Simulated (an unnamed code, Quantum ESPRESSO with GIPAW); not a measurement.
# Reading a 13C spectrum of CaC2

A crystal of composition CaC2 (one database entry, not always the ambient form) has the 13C spectrum and parameters below, calculated by GIPAW (PBE; shifts against TMS, scatter of the reference line 1 ppm; spans on the shift scale).

Simulated spectrum: 13C static powder, 20 T (214.2 MHz), lines broadened by 6.7 ppm; rigid lattice, with dipolar and J couplings left out.

```csv
δ (ppm),intensity
343,0.00
330,0.00
317,0.01
304,0.60
300,1.00
293,0.57
280,0.38
267,0.30
255,0.26
242,0.23
229,0.21
217,0.19
204,0.18
191,0.17
178,0.16
167,0.15
154,0.15
141,0.14
129,0.14
116,0.13
103,0.13
91,0.12
78,0.12
65,0.12
53,0.11
41,0.11
28,0.11
15,0.11
3,0.10
-10,0.10
-23,0.10
-35,0.02
-48,0.00
-61,0.00
-72,0.00
```

Most prominent maxima (ppm: height): 300: 1.00.

```csv
line,δ_iso (ppm),relative area,span (ppm),skew
A,191.2,1,335.1,1.00
```

Q: What surrounds each C site, and how symmetric is it?

A: skew ±1 point to an axis of order three or more.  The structure behind these values (space group R-3m; other structures could give like values):

```csv
line,surroundings,neighbours,bonds (Å),site symmetry
A,1 C neighbour,1,1.255,3m
```

Measured cost of this study's runs, whether or not they are used above (PBE, CaC2, 3 atoms, k-mesh 7×7×7, cutoff 55 Ry), all on 2 MPI ranks of Arm Neoverse V2, shared host:

| program | run | wall time |
| --- | --- | --- |
| Quantum ESPRESSO's pw.x | SCF | 27 s |
| Quantum ESPRESSO's gipaw.x | NMR shieldings | 6.4 min |

Each time is that of one step. Some steps read the files of earlier runs, which need not all be listed here.

[Banner, clock, file and message-heading lines were taken out of the pw.x and gipaw.x logs.]

[Logs are printed without paths, hosts, clocks, repeated set-up lines and the standing remarks that a program may print on its own settings, such as how far it seeks lower states.]

[Hosts, paths, dates, database ids (printed as entryN), source tags and the programs' standing remarks are cut or masked in the printed files.]

[This study's Quantum ESPRESSO runs used a patched development version (8.0dev).]
